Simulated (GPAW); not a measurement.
## CaF2 (Fluorite, Fm-3m): the F K absorption edge

How does the F K edge of CaF2 (Fluorite, Fm-3m) move when the bonds are compressed or stretched?

Main program and level: GPAW 26.7.0; X-ray absorption from dipole matrix elements to empty bands, plane-wave PAW PBE.

## Step 1: The structure

It takes space group Fm-3m (No. 225, cubic). The conventional cell has a = 5.462 Å, b = 5.462 Å, c = 5.462 Å, α = 90.00°, β = 90.00°, γ = 90.00°. Nearest to Ca lie 8 F at 2.37 Å. Nearest to F lie 4 Ca at 2.37 Å. Farther neighbours and most contacts between anions are not listed.

## Step 2: The field without a hole

A plain self-consistent run shows whether there is a gap, which decides the set-up of the core-hole run.

scf.py reads:

```python
import numpy as np
from ase import Atoms
from ase.parallel import parprint, paropen
from gpaw import GPAW, PW, FermiDirac, Mixer, MixerDif, setup_paths
from gpaw.test import gen
setup_paths.insert(0, '.')
gen('F', name='nch1s', xcname='PBE', corehole=(1, 0, 0), write_xml=True)
from gpaw.mpi import world
world.barrier()

atoms = Atoms('CaF2',
    cell=[[0, 2.731, 2.731],
     [2.731, 0, 2.731],
     [2.731, 2.731, 0]],
    scaled_positions=[[0, 0, 0],
     [0.75, 0.75, 0.75],
     [0.25, 0.25, 0.25]],
    pbc=True)
atoms.calc = calc = GPAW(legacy_gpaw=True, mode=PW(500), xc='PBE', setups={1: 'nch1s'},
    kpts={'size': (8, 8, 8), 'gamma': True}, occupations=FermiDirac(0.05),
    charge=0, mixer=Mixer(0.1, 5, 50), maxiter=150,
    convergence={'density': 0.0001}, txt='scf.txt')
energy = atoms.get_potential_energy() + calc.get_reference_energy()
ef = calc.get_fermi_level()
out = dict(energy=energy, fermi=ef, forces=atoms.get_forces().tolist())
parprint(f'all-electron energy {energy:.4f} eV, Fermi level {ef:.4f} eV')
ev = np.array([[calc.get_eigenvalues(k, s) for k in range(len(calc.get_ibz_k_points()))] for s in range(calc.get_number_of_spins())])
out['homo'], out['lumo'], out['counts'] = ev[ev < ef].max(), ev[ev > ef].min(), sorted(set((ev < ef).sum((0, 2)).tolist()))
out['filled'] = (ev[:, 0] < ef).sum(1).tolist()
import json
with paropen('out.json', 'w') as f:
    json.dump(out, f)
```

Run with:

```sh
OMP_NUM_THREADS=1 mpirun -n 2 gpaw python scf.py
```

Numbers of over 12 decimals in the logs are rounded to 6 here.

What it wrote:

```text
Input parameters:
  convergence: {density: 0.0001}
  kpts: {gamma: True,
         size: (8, 8, 8)}
  maxiter: 150
  mixer: {backend: pulay,
          beta: 0.1,
          method: separate,
          nmaxold: 5,
          weight: 50}
  mode: {ecut: 500.0,
         name: pw}
  occupations: {fixmagmom: False,
                name: fermi-dirac,
                width: 0.05}
  setups: {1: nch1s}
  xc: PBE

Initialize ...

[... PAW data sets ...]

Reference energy: -23939.030944  # eV

Spin-paired calculation

[... convergence settings ...]
Symmetries present (total): 24
  [... symmetry matrices ...]

512 k-points: 8 x 8 x 8 Monkhorst-Pack grid + [1/16,1/16,1/16]
29 k-points in the irreducible part of the Brillouin zone
       k-points in crystal coordinates                weights
   0:     0.00000000    0.00000000    0.00000000          1/512
   1:     0.12500000    0.12500000    0.00000000          6/512
   2:     0.12500000    0.12500000    0.12500000          8/512
   3:     0.25000000    0.12500000    0.12500000         12/512
   4:     0.25000000    0.25000000    0.00000000          6/512
   5:     0.25000000    0.25000000    0.12500000         24/512
   6:     0.25000000    0.25000000    0.25000000          8/512
   7:     0.37500000    0.25000000   -0.37500000         24/512
   8:     0.37500000    0.25000000    0.12500000         24/512
   9:     0.37500000    0.25000000    0.25000000         24/512
          ...
  28:     0.50000000    0.50000000    0.50000000          4/512

Wave functions: Plane wave expansion
  Cutoff energy: 500.000 eV
  Number of coefficients (min, max): 1007, 1056
  Pulay-stress correction: 0.000000 eV/Ang^3 (de/decut=0.000000)
  Using FFTW library
  Wavefunction extrapolation:
    Improved wavefunction reuse through dual PAW basis

Occupation numbers: Fermi-Dirac:
  width: 0.0500  # eV

Eigensolver
   Davidson(niter=2)

Densities:
  Coarse grid: 20*20*20 grid
  Fine grid: 40*40*40 grid
  Total Charge: 0.000000

Density mixing:
  Method: separate
  Backend: pulay
  Linear mixing parameter: 0.1
  old densities: 5
  Width of damping distribution: 1.1
  Damping of long wavelength oscillations: 50

[... Hamiltonian set-up ...]
Number of atoms: 3
Number of atomic orbitals: 13
Number of bands in calculation: 13
Number of valence electrons: 24
Bands to converge: occupied

... initialized

Initializing position-dependent things.

Density initialized from atomic densities
Creating initial wave functions:
  13 bands from LCAO basis set

                    F

           F

       Ca

Atomic positions and initial magnetic moments

Positions:
   0 Ca     0.000000    0.000000    0.000000    ( 0.0000,  0.0000,  0.0000)
   1 F      4.096500    4.096500    4.096500    ( 0.0000,  0.0000,  0.0000)
   2 F      1.365500    1.365500    1.365500    ( 0.0000,  0.0000,  0.0000)

Unit cell:
           periodic     x           y           z      points  spacing
  1. axis:    yes    0.000000    2.731000    2.731000    20     0.1577
  2. axis:    yes    2.731000    0.000000    2.731000    20     0.1577
  3. axis:    yes    2.731000    2.731000    0.000000    20     0.1577

  Lengths:   3.862217   3.862217   3.862217
  Angles:   60.000000  60.000000  60.000000

Effective grid spacing dv^(1/3) = 0.1720

iter:   1   -17.840826
iter:   2   -17.432929   -0.89  -1.18
iter:   3   -17.050191   -0.55  -1.28
iter:   4   -17.246867   -0.81  -1.49
iter:   5   -17.112534   -1.38  -1.75
iter:   6   -17.114256   -2.47  -2.59
iter:   7   -17.115826c  -3.14  -2.83
iter:   8   -17.114340c  -3.39  -2.69
iter:   9   -17.114324c  -4.15  -3.23
iter:  10   -17.114330c  -5.92  -3.51
iter:  11   -17.114392c  -4.08  -3.52
iter:  12   -17.114330c  -5.30  -3.45
iter:  13   -17.114356c  -5.48  -3.88
iter:  14   -17.114322c  -4.95  -3.61
iter:  15   -17.114326c  -7.22  -4.11c
iter:  16   -17.114322c  -5.48  -4.06c
iter:  17   -17.114332c  -5.21  -4.11c
iter:  18   -17.114322c  -5.75  -3.88
iter:  19   -17.114322c  -5.93  -4.42c
iter:  20   -17.114322c  -7.73c -5.07c

Converged after 20 iterations.

Dipole moment: (-0.000000, -0.000000, -0.000000) |e|*Ang

Energy contributions relative to reference atoms: (reference = -23939.030944)

Kinetic:        +20.367152
Potential:      -18.578251
External:        +0.000000
XC:             -18.787741
Entropy (-ST):   -0.000000
Local:           -0.115481
SIC:             +0.000000
--------------------------
Free energy:    -17.114322
Extrapolated:   -17.114322

Showing only first 2 kpts
 Kpt  Band  Eigenvalues  Occupancy
  0    10      0.71747    2.00000
  0    11      0.71747    2.00000
  0    12      8.24353    0.00000

  1    10      0.72482    2.00000
  1    11      0.72566    2.00000
  1    12      8.77575    0.00000

Fermi level: 3.13287

Gap: 7.283 eV
Transition (v -> c):
  (s=0, k=24, n=11, [0.50, 0.50, 0.00]) -> (s=0, k=0, n=12, [0.00, 0.00, 0.00])
Direct/indirect transitions are different
Direct gap: 7.526 eV
Transition at: (s=0, k=0, n=11, [0.00, 0.00, 0.00])

Forces in eV/Ang:
  0 Ca    0.00000    0.00000    0.00000
  1 F     0.00000    0.00000    0.00000
  2 F    -0.00000    0.00000   -0.00000
Scalar-relativistic atomic PBE calculation for F (Fluorine, Z=9)
Core hole in 1s state (1s occupation: 2.0)
300 radial gridpoints.
|------------------------------------------------|
|------------------------------------------------|
[... the atom generator's iteration count ...]

Energy contributions:
-------------------------
Kinetic:      +99.650231
XC:           -10.213739
Potential:   -189.177126
-------------------------
Total:        -99.740635

state      eigenvalue         ekin         rmax
-----------------------------------------------
1s^2.0 :   -24.376589    37.227293        0.114
2s^2.0 :    -1.098729     4.184364        0.764
2p^5.0 :    -0.408283     3.365383        0.707
-----------------------------------------------
(units: Bohr and Hartree)

Generating PAW setup
Kinetic energy of the core from tauc = 74.529793
Cutoffs:
rc(s)=1.200
rc(p)=1.200
rc(d)=1.200
rc(vbar)=1.080
rc(comp)=1.200
rc(nct)=1.200

Kinetic energy of the core states: 74.454586
Charge: 0.0
Core electrons: 2.0
Valence electrons: 7.0
Pseudo-core charge: 0.000368
Shape function alpha=6.944
Pseudo-electron charge 6.025586
state    eigenvalue         norm
--------------------------------
2s(2) :    -1.098729     1.064204
*s    :    -0.098729
2p(5) :    -0.408283     0.779362
*p    :     0.591717
*d    :     0.000000
--------------------------------

Diagonalizing with gridspacing h=0.050

state   all-electron     PAW
-------------------------------
2s:      -1.098729    -1.100423
2p:      -0.408283    -0.410405
*d:                    0.052031
*f:                    0.079032
-------------------------------
all-electron energy -23956.1453 eV, Fermi level 3.1329 eV
```

Run time: 5.7 s. Hardware: 2 MPI ranks of Arm Neoverse V2, shared host; peak memory 0.19 GiB; 11 s of CPU time.

The mesh shows a gap of 7.28 eV, so the hole is first treated in a charged cell, without the excited electron.

## Step 3: Reference energy of the supercell

The photon energy needs a difference of total energies, so the cell and mesh of the coming hole run are first run without a hole.

scf.py, as its differences from that of step 2:

```diff
@@ -10,12 +10,21 @@
 
-atoms = Atoms('CaF2',
-    cell=[[0, 2.731, 2.731],
-     [2.731, 0, 2.731],
-     [2.731, 2.731, 0]],
+atoms = Atoms('Ca4F8',
+    cell=[[0, -5.462, 0],
+     [-5.462, 0, 0],
+     [0, 0, -5.462]],
     scaled_positions=[[0, 0, 0],
+     [0.5, 0, 0.5],
+     [0, 0.5, 0.5],
+     [0.5, 0.5, 0],
+     [0.25, 0.25, 0.25],
+     [0.75, 0.25, 0.75],
+     [0.25, 0.75, 0.75],
+     [0.75, 0.75, 0.25],
      [0.75, 0.75, 0.75],
-     [0.25, 0.25, 0.25]],
+     [0.25, 0.75, 0.25],
+     [0.75, 0.25, 0.25],
+     [0.25, 0.25, 0.75]],
     pbc=True)
-atoms.calc = calc = GPAW(legacy_gpaw=True, mode=PW(500), xc='PBE', setups={1: 'nch1s'},
-    kpts={'size': (8, 8, 8), 'gamma': True}, occupations=FermiDirac(0.05),
+atoms.calc = calc = GPAW(legacy_gpaw=True, mode=PW(500), xc='PBE', setups={4: 'nch1s'},
+    kpts={'size': (4, 4, 4), 'gamma': True}, occupations=FermiDirac(0.02),
     charge=0, mixer=Mixer(0.1, 5, 50), maxiter=150,
```

What it wrote:

```text
Input parameters:
  convergence: {density: 0.0001}
  kpts: {gamma: True,
         size: (4, 4, 4)}
  maxiter: 150
  mixer: {backend: pulay,
          beta: 0.1,
          method: separate,
          nmaxold: 5,
          weight: 50}
  mode: {ecut: 500.0,
         name: pw}
  occupations: {fixmagmom: False,
                name: fermi-dirac,
                width: 0.02}
  setups: {4: nch1s}
  xc: PBE

Initialize ...

[...]
--------------------------------
2s(2) :    -1.098729     1.064204
*s    :    -0.098729
2p(5) :    -0.408283     0.779362
*p    :     0.591717
*d    :     0.000000
--------------------------------

Diagonalizing with gridspacing h=0.050

state   all-electron     PAW
-------------------------------
2s:      -1.098729    -1.100423
2p:      -0.408283    -0.410405
*d:                    0.052031
*f:                    0.079032
-------------------------------
all-electron energy -95824.5463 eV, Fermi level 3.1312 eV
[key lines of the parts left out:]
Converged after 19 iterations.
Dipole moment: (-0.000000, -0.000000, -0.000000) |e|*Ang
Free energy:    -68.422916
Fermi level: 3.13123
```

The job ended after 40 s (2 MPI ranks; peak memory 0.28 GiB; 79 s of CPU time).

Reference energy: -95824.546 eV with the cores included.

(Continued in part 2 of 3.)

[Banner, clock and machine lines of the logs are left out without a mark of their own.]

[Logs are printed without paths, hosts, clocks, repeated set-up lines and the standing remarks that a program may print on its own settings, such as how far it seeks lower states.]

[Hosts, paths, dates, database ids (printed as entryN), source tags and the programs' standing remarks are cut or masked in the printed files.]

[Lists of maxima count a maximum above −3 eV only where it reaches 4 % of the highest in the window and stands out from its surroundings by 2 % of it (1.5 % where it reaches 55 %); shoulders and weaker maxima are passed over, and of the rest the first, up to two pre-edge ones and the few strongest are named.]
